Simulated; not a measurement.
# The substitutional impurity Zn_C in C (Fd-3m) at charge 0

One charge state (0) of a substitutional impurity in C (Fd-3m), run in a cell of 128 host atoms with 1 C taken out and 1 Zn put in.

Calculated with an electronic-structure code; plane-wave PAW DFT, PBEsol; relaxation and single points of a defect supercell.

**1. The structure**

The cell holds 128 atoms: 127 C and 1 Zn. Cell: a = 10.052 Å, b = 10.052 Å, c = 10.052 Å, α = 60.0°, β = 60.0°, γ = 60.0°. It derives from C (space group Fd-3m). Nearest the centre at fractional (0.500, 0.500, 0.500): Zn85 at 0.00 Å, C86 at 1.54 Å, C54 at 1.54 Å, C78 at 1.54 Å, C84 at 1.54 Å, C53 at 2.51 Å, C55 at 2.51 Å, C83 at 2.51 Å.

Screening for the image-charge correction: ε∞ = 5.87, ε0 = 5.87, from a response run on this crystal (DFPT, PBEsol) at that run's own cell.

The cell's shortest repeat is 10.1 Å.

**2. Relaxation, PBEsol**

Random displacements of about 0.05 Å break the site symmetry at the start, so that the relaxation can reach a distorted minimum if there is one. Forces are taken at one point at (¼, ¼, ¼).

Input file q0.relax/input.yaml:

```yaml
crystal:
  lattice:
    - [0.0, 1.77688093, 1.77688093]
    - [1.77688093, 0.0, 1.77688093]
    - [1.77688093, 1.77688093, 0.0]
  atoms:
    - { symbol: C, position: [0.0, 0.0, 0.0] }
    - { symbol: C, position: [0.25, 0.25, 0.25] }
  supercell: [4, 4, 4]
  defects: [{ substitution: { at: 84, symbol: Zn } }]
basis:
  ecutwfc: 420
  xc_grid: 2
hamiltonian:
  xc: pbesol
  pseudopotentials: { kind: paw, paw: { folder: soft_1 }, xc_functional: pbe }
kpoints:
  mp_grid: { grid: [1, 1, 1], shift: [0.25, 0.25, 0.25] }
scf:
  occupations: { method: fixed }
  max_iter: 80
output:
  forces: true
  charged_corrections: { epsilon: 5.87, static_epsilon: 5.87 }
relax:
  f_tol: 0.02
  max_steps: 80
  random_displacement: { amplitude: 0.05, seed: 9097 }
checkpoint:
  write: "../q0.relax.run"
  compress: false
  write_wavefunctions: true
  write_every: 100000
```

Run with:

```console
> dft run input.yaml --threads 4 --pin off --max-ram 15073MiB --backend cpu --events-out ev --progress --plain --runs-dir out
```

Numbers of over 12 decimals in the logs are rounded to 6 here.

What it wrote:

```text
[... repeated set-up lines and file paths are left out, and long positions are rounded to six places ...]
Engine: dft, aarch64-unknown-linux-gnu
Pseudopotentials: kind: paw
Pseudopotential: C, paw, valence charge 4, recommended cutoff 420 eV (normal), soft_1/C.paw
Pseudopotential: Zn, paw, valence charge 12, recommended cutoff 420 eV (normal), soft_1/Zn.paw
Functional definition: PBEsol
  exchange = pbesol_x
  correlation = pbesol_c
Crystal: 128 atoms, lattice volume = 718.100 Å³
Basis set: ecut = 420 eV, 14163 PW (Γ), exchange–correlation on 144×144×144 points (8 copies of the dense FFT grid, shifted against one another)
Bands: 388, of which v1, the nominal top of the filled ones, is band 260 counted from 1 (259 counted from 0)
Symmetry: 1 space group operations
k-points: 1
Non-local potential: C, projectors of the file, l = 0: 2, l = 1: 2, l = 2: 1
Non-local potential: Zn, projectors of the file, l = 0: 2, l = 1: 2, l = 2: 3, l = 3: 1
PAW form: soft (Blöchl's): semilocal exchange-correlation on the pseudo side does not see the compensation charge
PAW frozen core: C, regenerated for the run's functional, and the local potential with it (the file was generated under x = pbe(κ = 0.804, μ = 0.219515), c = pbe(β = 0.066725))
PAW frozen core: Zn, regenerated for the run's functional, and the local potential with it (the file was generated under x = pbe(κ = 0.804, μ = 0.219515), c = pbe(β = 0.066725))
PAW one-centre angular grid: C, 110 points (default); XC on 64 Gauss nodes
PAW one-centre angular grid: Zn, 590 points (default); XC on 64 Gauss nodes
Initial density: superposition of atomic densities (chi_scale 0.1, normalization cell, long waves kept (reshape's long-wave potential 0.38 eV rms))
Initial wavefunctions: pseudopotential atomic-orbital guess
Functional: x = pbesol(κ = 0.804, μ = 0.123457), c = pbesol(β = 0.046)
SCF iter   1: F=—  HF=-34621.868131 eV  |F-HF|=—  |Δ(HF+E_count)|=         —  Δρ=1.44e-1  dr2=1.30e2  ethr=3.10e-3  ⟨swp⟩=6.0  Hψ=1527  notcnv=0  defer=124
preconditioner: auto → Resta (q_TF=auto, 2.585 Å⁻¹)  ε∞=4.4  [insulator: Δε(μ)=0.188 eV  Ē_g=17.259 eV  n_scr=180 (ndim 8)  ℏωp=31.6 eV  f_vac=0.000  ε∞_Penn≈4.4]
SCF iter   2: F=—  HF=-34590.662000 eV  |F-HF|=—  |Δ(HF+E_count)|=    3.12e1  Δρ=7.97e-2  dr2=3.26e1  ethr=3.10e-3  ⟨swp⟩=6.0  Hψ=715  notcnv=0  defer=124
SCF iter   3: F=—  HF=-34583.771252 eV  |F-HF|=—  |Δ(HF+E_count)|=    6.89e0  Δρ=5.29e-2  dr2=1.87e1  ethr=3.10e-3  ⟨swp⟩=5.0  Hψ=905  notcnv=0  defer=124
SCF iter   4: F=—  HF=-34578.528927 eV  |F-HF|=—  |Δ(HF+E_count)|=    5.24e0  Δρ=1.53e-2  dr2=1.70e0  ethr=3.10e-3  ⟨swp⟩=5.0  Hψ=763  notcnv=0  defer=120
SCF iter   5: F=—  HF=-34578.936505 eV  |F-HF|=—  |Δ(HF+E_count)|=   4.08e-1  Δρ=1.49e-2  dr2=2.17e0  ethr=3.27e-4  ⟨swp⟩=4.0  Hψ=630  notcnv=0  defer=126
SCF iter   6: F=—  HF=-34578.680246 eV  |F-HF|=—  |Δ(HF+E_count)|=   2.56e-1  Δρ=1.05e-2  dr2=1.02e0  ethr=3.27e-4  ⟨swp⟩=3.0  Hψ=314  notcnv=0  defer=126
SCF iter   7: F=—  HF=-34578.511706 eV  |F-HF|=—  |Δ(HF+E_count)|=   1.69e-1  Δρ=8.06e-3  dr2=5.96e-1  ethr=1.97e-4  ⟨swp⟩=4.0  Hψ=528  notcnv=0  defer=126
SCF iter   8: F=—  HF=-34578.511412 eV  |F-HF|=—  |Δ(HF+E_count)|=   2.95e-4  Δρ=4.91e-3  dr2=2.30e-1  ethr=1.15e-4  ⟨swp⟩=2.0  Hψ=401  notcnv=0  defer=121
SCF iter   9: F=—  HF=-34578.504596 eV  |F-HF|=—  |Δ(HF+E_count)|=   6.82e-3  Δρ=3.98e-3  dr2=1.53e-1  ethr=4.42e-5  ⟨swp⟩=3.0  Hψ=399  notcnv=0  defer=124
SCF iter  10: F=—  HF=-34578.501704 eV  |F-HF|=—  |Δ(HF+E_count)|=   2.89e-3  Δρ=4.35e-3  dr2=1.75e-1  ethr=2.94e-5  ⟨swp⟩=3.0  Hψ=440  notcnv=0  defer=125
SCF iter  11: F=—  HF=-34578.498820 eV  |F-HF|=—  |Δ(HF+E_count)|=   2.88e-3  Δρ=8.08e-4  dr2=6.32e-3  ethr=2.94e-5  ⟨swp⟩=1.0  Hψ=268  notcnv=0  defer=125
SCF iter  12: F=—  HF=-34578.498247 eV  |F-HF|=—  |Δ(HF+E_count)|=   5.73e-4  Δρ=1.77e-3  dr2=2.98e-2  ethr=1.21e-6  ⟨swp⟩=3.0  Hψ=579  notcnv=0  defer=124
SCF iter  13: F=—  HF=-34578.497816 eV  |F-HF|=—  |Δ(HF+E_count)|=   4.31e-4  Δρ=6.18e-4  dr2=3.73e-3  ethr=1.21e-6  ⟨swp⟩=1.0  Hψ=268  notcnv=0  defer=124
SCF iter  14: F=—  HF=-34578.497862 eV  |F-HF|=—  |Δ(HF+E_count)|=   4.63e-5  Δρ=9.39e-4  dr2=8.37e-3  ethr=7.17e-7  ⟨swp⟩=2.0  Hψ=270  notcnv=0  defer=124
SCF iter  15: F=—  HF=-34578.497741 eV  |F-HF|=—  |Δ(HF+E_count)|=   1.21e-4  Δρ=2.16e-4  dr2=4.44e-4  ethr=7.17e-7  ⟨swp⟩=1.0  Hψ=268  notcnv=0  defer=124
SCF iter  16: F=—  HF=-34578.497739 eV  |F-HF|=—  |Δ(HF+E_count)|=   2.48e-6  Δρ=6.24e-5  dr2=3.36e-5  ethr=8.54e-8  ⟨swp⟩=2.0  Hψ=270  notcnv=0  defer=124
SCF iter  17: F=—  HF=-34578.497740 eV  |F-HF|=—  |Δ(HF+E_count)|=   1.44e-6  Δρ=6.44e-5  dr2=4.08e-5  ethr=6.46e-9  ⟨swp⟩=3.0  Hψ=438  notcnv=0  defer=124
SCF iter  18: F=-34578.497738 eV  HF=-34578.497739 eV  |F-HF|=1.17e-6  |Δ(HF+E_count)|=   1.30e-6  Δρ=1.42e-5  dr2=1.29e-6  ethr=1.92e-9  ⟨swp⟩=4.0  Hψ=1156  notcnv=0
SCF 1 converged in 18 iterations: F = -34578.497738 eV  dr2 = 1.29e-6
  greatest PAW one-centre occupation: 0.985 electrons in one spin orbital (limit 2), on the Zn atom at site 84 (counted from 0), in its partial waves of l = 2
relax step   1: F+E_penalty+E_count = -34578.49773765 eV  Δ(F+E_penalty+E_count) = +0.000e0 eV  max|allowed force component| = 1.446e1 eV/Å  Δτ_max = 0.0000 Å  (18 SCF iters, dr2 threshold 1.00e-5 eV, accepted)
[... the SCF cycles and remarks between the steps are left out from here to the last step ...]
relax step   2: F+E_penalty+E_count = -34590.22080940 eV  Δ(F+E_penalty+E_count) = -1.172e1 eV  max|allowed force component| = 6.229e0 eV/Å  Δτ_max = 0.1517 Å  (17 SCF iters, dr2 threshold 1.00e-4 eV, accepted)
relax step   3: F+E_penalty+E_count = -34593.64286179 eV  Δ(F+E_penalty+E_count) = -3.422e0 eV  max|allowed force component| = 1.192e0 eV/Å  Δτ_max = 0.1493 Å  (21 SCF iters, dr2 threshold 1.00e-4 eV, accepted)
relax step   4: F+E_penalty+E_count = -34593.85317405 eV  Δ(F+E_penalty+E_count) = -2.103e-1 eV  max|allowed force component| = 8.339e-1 eV/Å  Δτ_max = 0.1083 Å  (8 SCF iters, dr2 threshold 8.89e-5 eV, accepted)
relax step   5: F+E_penalty+E_count = -34592.23978935 eV  Δ(F+E_penalty+E_count) = +1.613e0 eV  max|allowed force component| = 3.899e0 eV/Å  Δτ_max = 0.2000 Å  (7 SCF iters, dr2 threshold 4.35e-5 eV, rejected (line search))
relax step   6: F+E_penalty+E_count = -34593.89951244 eV  Δ(F+E_penalty+E_count) = -4.634e-2 eV  max|allowed force component| = 1.387e-1 eV/Å  Δτ_max = 0.0317 Å  (12 SCF iters, accepted)
relax step   7: F+E_penalty+E_count = -34593.90162409 eV  Δ(F+E_penalty+E_count) = -2.112e-3 eV  max|allowed force component| = 9.603e-2 eV/Å  Δτ_max = 0.0097 Å  (7 SCF iters, dr2 threshold 1.20e-6 eV, accepted)
relax step   8: F+E_penalty+E_count = -34593.90264154 eV  Δ(F+E_penalty+E_count) = -1.017e-3 eV  max|allowed force component| = 3.463e-2 eV/Å  Δτ_max = 0.0047 Å  (6 SCF iters, dr2 threshold 5.76e-7 eV, accepted)
SCF iter   1: F=—  HF=-34593.903575 eV  |F-HF|=—  |Δ(HF+E_count)|=         —  Δρ=3.81e-4  dr2=1.82e-3  ethr=2.53e-7  ⟨swp⟩=5.0  Hψ=736  notcnv=0  defer=125
SCF iter   2: F=—  HF=-34593.904005 eV  |F-HF|=—  |Δ(HF+E_count)|=   4.29e-4  Δρ=8.44e-4  dr2=9.70e-3  ethr=2.53e-7  ⟨swp⟩=3.0  Hψ=541  notcnv=0  defer=121  recentre
SCF iter   3: F=—  HF=-34593.903457 eV  |F-HF|=—  |Δ(HF+E_count)|=   5.47e-4  Δρ=6.04e-5  dr2=1.56e-5  ethr=2.53e-7  ⟨swp⟩=3.0  Hψ=411  notcnv=0  defer=121
SCF iter   4: F=—  HF=-34593.902752 eV  |F-HF|=—  |Δ(HF+E_count)|=   7.05e-4  Δρ=3.10e-5  dr2=1.03e-5  ethr=3.00e-9  ⟨swp⟩=3.0  Hψ=488  notcnv=0  defer=121
SCF iter   5: F=—  HF=-34593.902751 eV  |F-HF|=—  |Δ(HF+E_count)|=   1.06e-6  Δρ=8.17e-6  dr2=6.35e-7  ethr=1.99e-9  ⟨swp⟩=2.0  Hψ=315  notcnv=0  defer=121
SCF iter   6: F=-34593.902751 eV  HF=-34593.902751 eV  |F-HF|=2.51e-8  |Δ(HF+E_count)|=   6.99e-8  Δρ=2.73e-6  dr2=4.70e-8  ethr=1.92e-11  ⟨swp⟩=5.0  Hψ=1094  notcnv=0
SCF 9 converged in 6 iterations: F = -34593.902751 eV  dr2 = 4.70e-8
relax step   9: F+E_penalty+E_count = -34593.90275116 eV  Δ(F+E_penalty+E_count) = -1.096e-4 eV  max|allowed force component| = 1.836e-2 eV/Å  Δτ_max = 0.0013 Å  (6 SCF iters, accepted)
NSCF: frozen V_eff on 1 k-points
the band table was solved once a step of the walk had ended and its energy, with any forces and stress, was formed, with the checks that follow a solve (1804 applications of the Hamiltonian). They found nothing against the state; [...]
SCF converged after 6 iterations
Free energy (F): -34593.902751 eV
Harris-Foulkes:  -34593.902751 eV  (|F-HF|=2.51e-8)
Internal energy: -34593.902751 eV  (E = F + TS)
E sigma→0 (E₀):  -34593.902751 eV
Fermi energy:    14.563175 eV
--- Per-component energies (eV) ---
  E_band       = 2414.853714
  E_kinetic    = 11634.606692
  E_local      = -8837.915732  (includes V_loc(G=0)·N_el)
  E_nonlocal   = 3738.540704
  E_hartree    = 2414.003474
  E_xc         = -6117.825744
  E_vxc        = -7535.150445  (∫ρ·V_xc dr)
  E_paw        = -14063.859964  (= ΣΔE_a)
  E_vpaw       = -1413.235812  (= ΣTr[D̂ρ^β])
  E_aug_tail   = 0.002335  (compensation charges beyond the density's cutoff)
  E_ewald      = -23364.931634
  E_core_change = 3.477118  (= ΣΔE_core)
  E_smearing   = -0.000000  (= −TS)
  E_closure    = -0.000000  (closes the sum)
  Σ components = -34593.902751   (vs F -34593.902751, Δ=0.00e0)
--- Forces (eV/Å), atoms counted from 1 ---
  atom   1  C      0.00004875     0.00023613     0.00013516
  atom   2  C      0.00047265    -0.00013485    -0.00027186
  [... 50 atoms left out ...]
  atom  53  C      0.00444067    -0.00099084    -0.00208129
  atom  54  C     -0.00590096    -0.00305179     0.00254863
  atom  55  C      0.00182754    -0.00227486    -0.00076881
  [... 5 atoms left out ...]
  atom  61  C      0.00358429    -0.00189307    -0.00289328
  [... 16 atoms left out ...]
  atom  78  C     -0.01501544     0.00418458     0.00164650
  atom  79  C      0.00418178    -0.00060320    -0.00122513
  [... 4 atoms left out ...]
  atom  84  C     -0.00654494     0.00442851     0.00743630
  atom  85  Zn     0.01835556    -0.00556030    -0.01287186
  atom  86  C     -0.00479780     0.00456563     0.01437907
  atom  87  C      0.00184388    -0.00126032    -0.00339173
  [... 41 atoms left out ...]
  max |Σ_I F_I| component: 8.23e-5 eV/Å
--- Band table (eV) ---
  k-point 0: bands = ["-7.9440", "-7.0807", "-6.5504", "-6.5298", [... 380 left out ...] "24.5813", "24.5920", "24.6173", "24.6238"]
--- Relaxed structure (9 steps of the walk, 8 accepted, 0 SCFs on fresh bases) ---
  F+E_penalty+E_count = -34593.90275116 eV   max|allowed force component| = 1.836e-2 eV/Å
  atoms:
    - { symbol: C, position: [-0.000470, 0.000311, -0.000184] }
    - { symbol: C, position: [0.062257, 0.062481, 0.062540] }
    [... 50 atoms left out ...]
    - { symbol: C, position: [0.246070, 0.499805, 0.502564] }
    - { symbol: C, position: [0.281622, 0.568820, 0.578630] }
    - { symbol: C, position: [0.241116, 0.501654, 0.755936] }
    [... 5 atoms left out ...]
    - { symbol: C, position: [0.247478, 0.750993, 0.502218] }
    [... 16 atoms left out ...]
    - { symbol: C, position: [0.568822, 0.281924, 0.569234] }
    - { symbol: C, position: [0.498180, 0.249050, 0.750154] }
    [... 4 atoms left out ...]
    - { symbol: C, position: [0.578290, 0.568891, 0.281807] }
    - { symbol: Zn, position: [0.499493, 0.502121, 0.499529] }
    - { symbol: C, position: [0.569756, 0.578170, 0.570159] }
    - { symbol: C, position: [0.499388, 0.503507, 0.751187] }
    [... 41 atoms left out ...]
```

Elapsed: 2.8 min, on 4 threads of Arm Neoverse V1, shared host; peak memory 1.9 GiB.

The steps of the relaxation:

```csv
step,energy less that of the first step (eV),largest force component (eV/Å)
1,0.0000,14.4583
2,-11.7231,6.2294
3,-15.1451,1.1923
4,-15.3554,0.8339
5,-13.7421,3.8986
6,-15.4018,0.1387
7,-15.4039,0.0960
8,-15.4049,0.0346
9,-15.4050,0.0184
```

Relaxation step 5 was tried and not accepted.

The atoms that moved most (Å, from the sites as typed, ahead of the random displacement, the mean shift of all atoms taken out):

```csv
atom,dx,dy,dz,length
C78,-0.171,0.097,-0.172,0.261
C86,0.164,0.110,0.163,0.257
C84,-0.174,-0.102,0.158,0.256
C54,0.158,-0.101,-0.174,0.256
C115,-0.051,-0.017,0.053,0.075
C55,0.052,-0.017,-0.051,0.075
C93,0.049,0.021,0.049,0.073
C77,-0.047,0.006,-0.047,0.067
```

The largest force component ends at 0.0184 eV/Å, within the tolerance of 0.02 eV/Å. The energy fell by 15.41 eV, counted from the randomly displaced start.

Neighbours of Zn85 at the end:

```csv
atom,distance (Å)
C86,1.781
C84,1.788
C54,1.789
C78,1.808
C91,2.517
C61,2.517
C109,2.530
C79,2.532
C117,2.534
C87,2.536
C83,2.543
C53,2.544
C93,2.567
C115,2.585
C55,2.587
```

(Continued in part 2 of 2.)

[Logs are printed without paths, hosts, clocks, repeated set-up lines and the standing remarks that a program may print on its own settings, such as how far it seeks lower states.]

[Hosts, paths, dates, database ids (printed as entryN), source tags and the programs' standing remarks are cut or masked in the printed files.]

[A defect's name tells the site on which it was built; relaxed atoms can leave that site.]

[For some hosts the program warned that the k-mesh of the response run may be too coarse for force constants and the static dielectric constant; such warnings are not shown here.]
